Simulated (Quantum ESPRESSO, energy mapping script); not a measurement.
# CrBr2: J from the energies of magnetic orders (strain in the xy plane -3 %)

Wanted: the magnetic order of CrBr2, its couplings and an estimate of its ordering temperature, by PBE+U (4.02 eV), QE, GBRV.

Program: Quantum ESPRESSO 7.5. Level of theory: PBE with U = 4.02 eV on Cr d, ortho-atomic projectors; plane waves, U on orthogonalised atomic orbitals unless named otherwise, collinear spin, no spin–orbit coupling. Results are calculated unless marked as measured.

### 1. Starting point

Symmetry: C2/m, No. 12, monoclinic system. The conventional cell has a = 7.265 Å, b = 3.552 Å, c = 6.504 Å, α = 90.00°, β = 96.22°, γ = 90.00°. Nearest to Cr lie 6 Br at 2.50 to 3.13 Å. Nearest to Br lie 3 Cr at 2.50 to 3.13 Å. Farther neighbours and most contacts between anions are not listed.

The cell comes from a database of computed structures, and need not be the one that the compound takes in experiment.

This cell differs from the given one by: strain in the xy plane -3 %. Atoms follow the cell and are not relaxed.

A Hubbard U penalises fractional filling of the shell. It raises the cost of virtual hops to the neighbours, so couplings that rest on such hops usually weaken. These runs use Quantum ESPRESSO.

### 2. Order 1: parallel, cell A of 6 atoms

Each cell gets its own parallel run on the same mesh, so that most of the mesh error cancels in the differences.

The potential files are GBRV's for PBE; pw.x takes the functional from them.

pw.in reads:

```
&control
  calculation = 'scf'
  prefix = 'pw'
  outdir = './tmp/'
  pseudo_dir = './pseudo/'
  verbosity = 'low'
/
&system
  ibrav = 0
  nat = 6
  ntyp = 2
  ecutwfc = 45
  ecutrho = 360
  nbnd = 44
  occupations = 'smearing'
  smearing = 'fd'
  degauss = 0.00367493
  nspin = 2
  starting_magnetization(1) = 0.2143
/
&electrons
  conv_thr = 1.5e-08
  electron_maxstep = 120
  mixing_beta = 0.3
  mixing_mode = 'plain'
/
ATOMIC_SPECIES
  Cr 51.9961 Cr.upf
  Br 79.9040 Br.upf
CELL_PARAMETERS angstrom
  3.63232893 -1.77612335 0.00000000
  0.70504159 0.00000000 -6.46594600
  3.63232893 5.32837005 0.00000000
ATOMIC_POSITIONS crystal
  Cr 0.00000000 0.00000000 0.00000000
  Cr 0.50000000 0.00000000 0.50000000
  Br 0.96866100 0.76677200 0.32288700
  Br 0.46866100 0.76677200 0.82288700
  Br 0.53133900 0.23322800 0.17711300
  Br 0.03133900 0.23322800 0.67711300
K_POINTS automatic
  6 4 4 0 0 0
HUBBARD {ortho-atomic}
U Cr-3d 4.02
```

Started as:

```
OMP_NUM_THREADS=1 mpirun -n 8 pw.x -nk 8 -in pw.in > pw.out
```

Output:

```text
Program PWSCF v.7.5 starts
[...]
unit-cell volume          =    1126.0222 (a.u.)^3
     number of atoms/cell      =            6
[...]
number of electrons       =        56.00
     number of Kohn-Sham states=           44
     kinetic-energy cutoff     =      45.0000  Ry
     charge density cutoff     =     360.0000  Ry
     scf convergence threshold =      1.5E-08
[...]
Exchange-correlation=  SLA  PW   PBX  PBC
[...]
Hubbard projectors: ortho-atomic
     Hubbard parameters of DFT+U (Dudarev formulation) in eV:
[...]
atomic species   magnetization
[...]
2 Sym. Ops., with inversion, found
[...]
number of k points=    52  Fermi-Dirac smearing, width (Ry)=  0.0037
[...]
Number of occupied Hubbard levels =    6.8000
     Atomic wfc used for Hubbard projectors are orthogonalized
[...]
iteration #  1     ecut=    45.00 Ry     beta= 0.30
[...]
Number of occupied Hubbard levels =    8.9706
[...]
total energy              =    -538.40469045 Ry
     estimated scf accuracy    <       0.34619652 Ry
     total magnetization       =     8.00 Bohr mag/cell
     absolute magnetization    =     8.52 Bohr mag/cell
     iteration #  2     ecut=    45.00 Ry     beta= 0.30
[...]
total energy              =    -538.46791127 Ry
     estimated scf accuracy    <       0.07694824 Ry
     total magnetization       =     8.00 Bohr mag/cell
     absolute magnetization    =     8.35 Bohr mag/cell
     iteration #  3     ecut=    45.00 Ry     beta= 0.30
[...]
total energy              =    -538.48799740 Ry
     estimated scf accuracy    <       0.02300092 Ry
     total magnetization       =     8.00 Bohr mag/cell
     absolute magnetization    =     8.44 Bohr mag/cell
     iteration #  4     ecut=    45.00 Ry     beta= 0.30
[...]
total energy              =    -538.49650343 Ry
     estimated scf accuracy    <       0.00799554 Ry
     total magnetization       =     8.00 Bohr mag/cell
     absolute magnetization    =     8.44 Bohr mag/cell
     iteration #  5     ecut=    45.00 Ry     beta= 0.30
[...]
total energy              =    -538.49729939 Ry
     estimated scf accuracy    <       0.00067847 Ry
     total magnetization       =     8.00 Bohr mag/cell
     absolute magnetization    =     8.46 Bohr mag/cell
     iteration #  6     ecut=    45.00 Ry     beta= 0.30
[...]
total energy              =    -538.49744933 Ry
     estimated scf accuracy    <       0.00008229 Ry
     total magnetization       =     8.00 Bohr mag/cell
     absolute magnetization    =     8.48 Bohr mag/cell
     iteration #  7     ecut=    45.00 Ry     beta= 0.30
[...]
total energy              =    -538.49747820 Ry
     estimated scf accuracy    <       0.00002031 Ry
     total magnetization       =     8.00 Bohr mag/cell
     absolute magnetization    =     8.47 Bohr mag/cell
     iteration #  8     ecut=    45.00 Ry     beta= 0.30
[...]
total energy              =    -538.49748487 Ry
     estimated scf accuracy    <       0.00000667 Ry
     total magnetization       =     8.00 Bohr mag/cell
     absolute magnetization    =     8.47 Bohr mag/cell
     iteration #  9     ecut=    45.00 Ry     beta= 0.30
[...]
total energy              =    -538.49748673 Ry
     estimated scf accuracy    <       0.00000220 Ry
     total magnetization       =     8.00 Bohr mag/cell
     absolute magnetization    =     8.47 Bohr mag/cell
     iteration # 10     ecut=    45.00 Ry     beta= 0.30
[...]
total energy              =    -538.49748760 Ry
     estimated scf accuracy    <       0.00000018 Ry
     total magnetization       =     8.00 Bohr mag/cell
     absolute magnetization    =     8.47 Bohr mag/cell
     iteration # 11     ecut=    45.00 Ry     beta= 0.30
[...]
total energy              =    -538.49748795 Ry
     estimated scf accuracy    <       0.00000005 Ry
     total magnetization       =     8.00 Bohr mag/cell
     absolute magnetization    =     8.47 Bohr mag/cell
     iteration # 12     ecut=    45.00 Ry     beta= 0.30
[...]
total energy              =    -538.49748808 Ry
     estimated scf accuracy    <       0.00000003 Ry
     total magnetization       =     8.00 Bohr mag/cell
     absolute magnetization    =     8.47 Bohr mag/cell
     iteration # 13     ecut=    45.00 Ry     beta= 0.30
[...]
Magnetic moment per site  (integrated on atomic sphere of radius R)
     atom   1 (R=0.255)  charge= 12.0396  magn=  3.5591
     atom   2 (R=0.255)  charge= 12.0393  magn=  3.5590
     atom   3 (R=0.255)  charge=  4.7442  magn= -0.0299
     atom   4 (R=0.255)  charge=  4.7442  magn= -0.0299
     atom   5 (R=0.255)  charge=  4.7442  magn= -0.0299
     atom   6 (R=0.255)  charge=  4.7442  magn= -0.0299
     End of self-consistent calculation
     =================== HUBBARD OCCUPATIONS ===================
     ------------------------ ATOM    1 ------------------------
     Tr[ns(  1)] (up, down, total) =   4.21432  0.23672  4.45104
     Atomic magnetic moment for atom   1 =   3.97760
     SPIN  1
     eigenvalues:
       0.279  0.976  0.986  0.986  0.987
     eigenvectors (columns):
       0.000  0.129 -0.480 -0.001 -0.867
      -0.000 -0.739  0.537  0.001 -0.407
       0.861 -0.000 -0.001  0.508 -0.000
      -0.000 -0.662 -0.693 -0.001  0.286
      -0.508 -0.000 -0.002  0.861 -0.001
     occupation matrix ns (before diag.):
       0.987  0.001 -0.000  0.001  0.000
       0.001  0.981  0.000 -0.005 -0.000
      -0.000  0.000  0.462  0.000  0.309
       0.001 -0.005  0.000  0.982 -0.000
[...]
SPIN  2
     eigenvalues:
[...]
eigenvectors (columns):
[...]
occupation matrix ns (before diag.):
[...]
------------------------ ATOM    2 ------------------------
     Tr[ns(  2)] (up, down, total) =   4.21432  0.23672  4.45104
     Atomic magnetic moment for atom   2 =   3.97760
     SPIN  1
     eigenvalues:
[...]
eigenvectors (columns):
[...]
occupation matrix ns (before diag.):
[...]
SPIN  2
     eigenvalues:
[...]
eigenvectors (columns):
[...]
occupation matrix ns (before diag.):
       0.020 -0.004 -0.000  0.002 -0.000
      -0.004  0.030 -0.000  0.009 -0.000
      -0.000 -0.000  0.107 -0.000 -0.053
       0.002  0.009 -0.000  0.030  0.000
      -0.000 -0.000 -0.053  0.000  0.050
     Number of occupied Hubbard levels =    8.9021
     Number of k-points >= 100: set verbosity='high' to print the bands.
     the Fermi energy is     5.3497 ev
!    total energy              =    -538.49748821 Ry
     estimated scf accuracy    <          7.2E-09 Ry
     smearing contrib. (-TS)   =      -0.00000000 Ry
     internal energy E=F+TS    =    -538.49748821 Ry
     The total energy is F=E-TS. E is the sum of the following terms:
     one-electron contribution =    -345.37121651 Ry
     hartree contribution      =     188.85305913 Ry
     xc contribution           =    -150.06197131 Ry
     ewald contribution        =    -232.05911155 Ry
     Hubbard energy            =       0.14175203 Ry
     total magnetization       =     8.00 Bohr mag/cell
     absolute magnetization    =     8.47 Bohr mag/cell
     convergence has been achieved in  13 iterations
=------------------------------------------------------------------------------=
   JOB DONE.
=------------------------------------------------------------------------------=
```

Elapsed: 54 s, on 8 MPI ranks of Intel Xeon 6975P-C (Granite Rapids), shared host; peak memory 1.9 GiB; 7.2 min of CPU time.

Spin moment in the sphere by atom:

| atom | spin moment in the sphere (μB) |
| --- | --- |
| Cr1 | 3.56 |
| Cr2 | 3.56 |
| Br3 | -0.03 |
| Br4 | -0.03 |
| Br5 | -0.03 |
| Br6 | -0.03 |

The run ends ferromagnetic.

### 3. Order 2: compensated +−, cell A of 6 atoms

This order reverses 2 of the 2 neighbours at 3.55 Å, 2 of the 4 neighbours at 4.04 Å and 0 of the 2 neighbours at 6.50 Å, counted for an average magnetic atom.

Changes to pw.in since step 2:

```diff
@@ -10,6 +10,6 @@
   nat = 6
-  ntyp = 2
+  ntyp = 3
   ecutwfc = 45
   ecutrho = 360
-  nbnd = 44
+  nbnd = 40
   occupations = 'smearing'
@@ -19,2 +19,3 @@
   starting_magnetization(1) = 0.2143
+  starting_magnetization(2) = -0.2143
 /
@@ -27,3 +28,4 @@
 ATOMIC_SPECIES
-  Cr 51.9961 Cr.upf
+  Cr1 51.9961 Cr.upf
+  Cr2 51.9961 Cr.upf
   Br 79.9040 Br.upf
@@ -34,4 +36,4 @@
 ATOMIC_POSITIONS crystal
-  Cr 0.00000000 0.00000000 0.00000000
-  Cr 0.50000000 0.00000000 0.50000000
+  Cr1 0.00000000 0.00000000 0.00000000
+  Cr2 0.50000000 0.00000000 0.50000000
   Br 0.96866100 0.76677200 0.32288700
@@ -43,2 +45,3 @@
 HUBBARD {ortho-atomic}
-U Cr-3d 4.02
+U Cr1-3d 4.02
+U Cr2-3d 4.02
```

Output:

```text
[banner, memory and clock lines left out]
Program PWSCF v.7.5 starts
[...]
unit-cell volume          =    1126.0222 (a.u.)^3
     number of atoms/cell      =            6
[...]
number of electrons       =        56.00
     number of Kohn-Sham states=           40
     kinetic-energy cutoff     =      45.0000  Ry
     charge density cutoff     =     360.0000  Ry
     scf convergence threshold =      1.5E-08
[...]
Exchange-correlation=  SLA  PW   PBX  PBC
[...]
Hubbard projectors: ortho-atomic
     Hubbard parameters of DFT+U (Dudarev formulation) in eV:
[...]
atomic species   magnetization
[...]
2 Sym. Ops., with inversion, found
[...]
number of k points=    52  Fermi-Dirac smearing, width (Ry)=  0.0037
[...]
Number of occupied Hubbard levels =    6.8000
     Atomic wfc used for Hubbard projectors are orthogonalized
[...]
iteration #  1     ecut=    45.00 Ry     beta= 0.30
[...]
Number of occupied Hubbard levels =    8.9854
[...]
total energy              =    -538.40820416 Ry
     estimated scf accuracy    <       0.34280721 Ry
     total magnetization       =    -0.00 Bohr mag/cell
     absolute magnetization    =     8.39 Bohr mag/cell
     iteration #  2     ecut=    45.00 Ry     beta= 0.30
[...]
total energy              =    -538.46848074 Ry
     estimated scf accuracy    <       0.07825128 Ry
     total magnetization       =    -0.00 Bohr mag/cell
     absolute magnetization    =     8.27 Bohr mag/cell
     iteration #  3     ecut=    45.00 Ry     beta= 0.30
[...]
total energy              =    -538.48869097 Ry
     estimated scf accuracy    <       0.02281571 Ry
     total magnetization       =     0.00 Bohr mag/cell
     absolute magnetization    =     8.37 Bohr mag/cell
[...]
total energy              =    -538.49893738 Ry
[...]
iteration # 13     ecut=    45.00 Ry     beta= 0.30
[...]
total energy              =    -538.49893754 Ry
     estimated scf accuracy    <       0.00000002 Ry
     total magnetization       =    -0.00 Bohr mag/cell
     absolute magnetization    =     8.41 Bohr mag/cell
     iteration # 14     ecut=    45.00 Ry     beta= 0.30
[...]
Magnetic moment per site  (integrated on atomic sphere of radius R)
     atom   1 (R=0.255)  charge= 12.0382  magn=  3.5456
     atom   2 (R=0.255)  charge= 12.0380  magn= -3.5455
     atom   3 (R=0.255)  charge=  4.7440  magn= -0.0115
     atom   4 (R=0.255)  charge=  4.7440  magn=  0.0115
     atom   5 (R=0.255)  charge=  4.7440  magn=  0.0115
     atom   6 (R=0.255)  charge=  4.7440  magn= -0.0115
     End of self-consistent calculation
     =================== HUBBARD OCCUPATIONS ===================
     ------------------------ ATOM    1 ------------------------
     Tr[ns(  1)] (up, down, total) =   4.21219  0.24161  4.45380
     Atomic magnetic moment for atom   1 =   3.97057
     SPIN  1
     eigenvalues:
       0.280  0.976  0.984  0.986  0.986
     eigenvectors (columns):
      -0.000  0.138  0.523 -0.399  0.740
      -0.004 -0.779 -0.467 -0.173  0.382
[...]
occupation matrix ns (before diag.):
[...]
SPIN  2
     eigenvalues:
[...]
eigenvectors (columns):
[...]
occupation matrix ns (before diag.):
[...]
------------------------ ATOM    2 ------------------------
     Tr[ns(  2)] (up, down, total) =   0.24161  4.21219  4.45380
     Atomic magnetic moment for atom   2 =  -3.97057
     SPIN  1
     eigenvalues:
[...]
eigenvectors (columns):
[...]
occupation matrix ns (before diag.):
[...]
SPIN  2
     eigenvalues:
[...]
eigenvectors (columns):
[...]
occupation matrix ns (before diag.):
[...]
0.000 -0.004 -0.001  0.981  0.001
       0.000  0.002  0.310  0.001  0.802
     Number of occupied Hubbard levels =    8.9076
     Number of k-points >= 100: set verbosity='high' to print the bands.
     the Fermi energy is     5.1060 ev
!    total energy              =    -538.49893760 Ry
     estimated scf accuracy    <          4.2E-09 Ry
     smearing contrib. (-TS)   =      -0.00000000 Ry
     internal energy E=F+TS    =    -538.49893760 Ry
     The total energy is F=E-TS. E is the sum of the following terms:
     one-electron contribution =    -345.35121856 Ry
     hartree contribution      =     188.82211511 Ry
     xc contribution           =    -150.05468702 Ry
     ewald contribution        =    -232.05911155 Ry
     Hubbard energy            =       0.14396442 Ry
     total magnetization       =     0.00 Bohr mag/cell
     absolute magnetization    =     8.41 Bohr mag/cell
     convergence has been achieved in  14 iterations
```

Wall time 52 s (8 MPI ranks); peak memory 2 GiB; 6.9 min of CPU time.

Spin moment in the sphere by atom:

| atom | spin moment in the sphere (μB) |
| --- | --- |
| Cr1 | 3.55 |
| Cr2 | -3.55 |
| Br3 | -0.01 |
| Br4 | 0.01 |
| Br5 | 0.01 |
| Br6 | -0.01 |

The run ends antiferromagnetic, 9.86 meV a magnetic atom below the parallel order of its cell, a difference that unlike orbital or electronic states can set, not exchange alone.

### 4. Parallel start in cell B (6 atoms)

A new cell needs its own zero of energy.

This run holds the same structure in another cell (a 4.043 → 3.552 Å, b 6.504 → 7.317 Å, c 6.449 → 7.265 Å, α 86.5 → 113.6°, β 81.8 → 90.0°, γ 84.4 → 104.0°).

pw.in reads:

```
&control
  calculation = 'scf'
  prefix = 'pw'
  outdir = './tmp/'
  pseudo_dir = './pseudo/'
  verbosity = 'low'
/
&system
  ibrav = 0
  nat = 6
  ntyp = 2
  ecutwfc = 45
  ecutrho = 360
  nbnd = 44
  occupations = 'smearing'
  smearing = 'fd'
  degauss = 0.00367493
  nspin = 2
  starting_magnetization(1) = 0.2143
/
&electrons
  conv_thr = 1.5e-08
  electron_maxstep = 120
  mixing_beta = 0.3
  mixing_mode = 'plain'
/
ATOMIC_SPECIES
  Cr 51.9961 Cr.upf
  Br 79.9040 Br.upf
CELL_PARAMETERS angstrom
  0.00000000 -3.55224670 0.00000000
  -2.92728734 1.77612335 -6.46594600
  7.26465786 0.00000000 0.00000000
ATOMIC_POSITIONS crystal
  Cr 0.00000000 0.00000000 0.00000000
  Cr 0.50000000 0.00000000 0.50000000
  Br 0.88338600 0.76677200 0.52916000
  Br 0.38338600 0.76677200 0.02916000
  Br 0.61661400 0.23322800 0.97084000
  Br 0.11661400 0.23322800 0.47084000
K_POINTS automatic
  7 7 4 0 0 0
HUBBARD {ortho-atomic}
U Cr-3d 4.02
```

Output:

```text
[banner, memory and clock lines left out]
Program PWSCF v.7.5 starts
[...]
unit-cell volume          =    1126.0222 (a.u.)^3
     number of atoms/cell      =            6
[...]
number of electrons       =        56.00
     number of Kohn-Sham states=           44
     kinetic-energy cutoff     =      45.0000  Ry
     charge density cutoff     =     360.0000  Ry
[...]
The total energy is F=E-TS. E is the sum of the following terms:
     one-electron contribution =    -345.37131460 Ry
     hartree contribution      =     188.85321518 Ry
     xc contribution           =    -150.06201596 Ry
     ewald contribution        =    -232.05911155 Ry
     Hubbard energy            =       0.14174848 Ry
     total magnetization       =     8.00 Bohr mag/cell
     absolute magnetization    =     8.47 Bohr mag/cell
     convergence has been achieved in  13 iterations
[key lines of the parts left out:]
!    total energy              =    -538.49747846 Ry
the Fermi energy is     5.3777 ev
```

It took 62 s on 8 MPI ranks; peak memory 2.1 GiB.

The run ends ferromagnetic. For each magnetic atom its energy differs from the parallel run of the first cell by 0.07 meV, an error that one common reference would have brought in.

[end of part 1 of 2]

[Logs and program files are shortened in this print: banners, set-up blocks, solver, clock and traceback lines can be left out without a mark of their own.]

[Logs are printed without paths, hosts, clocks, repeated set-up lines and the standing remarks that a program may print on its own settings, such as how far it seeks lower states.]

[Hosts, paths, dates, database ids (printed as entryN), source tags and the programs' standing remarks are cut or masked in the printed files.]

[Where a cell is said to come from a database of computed structures, the database is the Materials Project.]
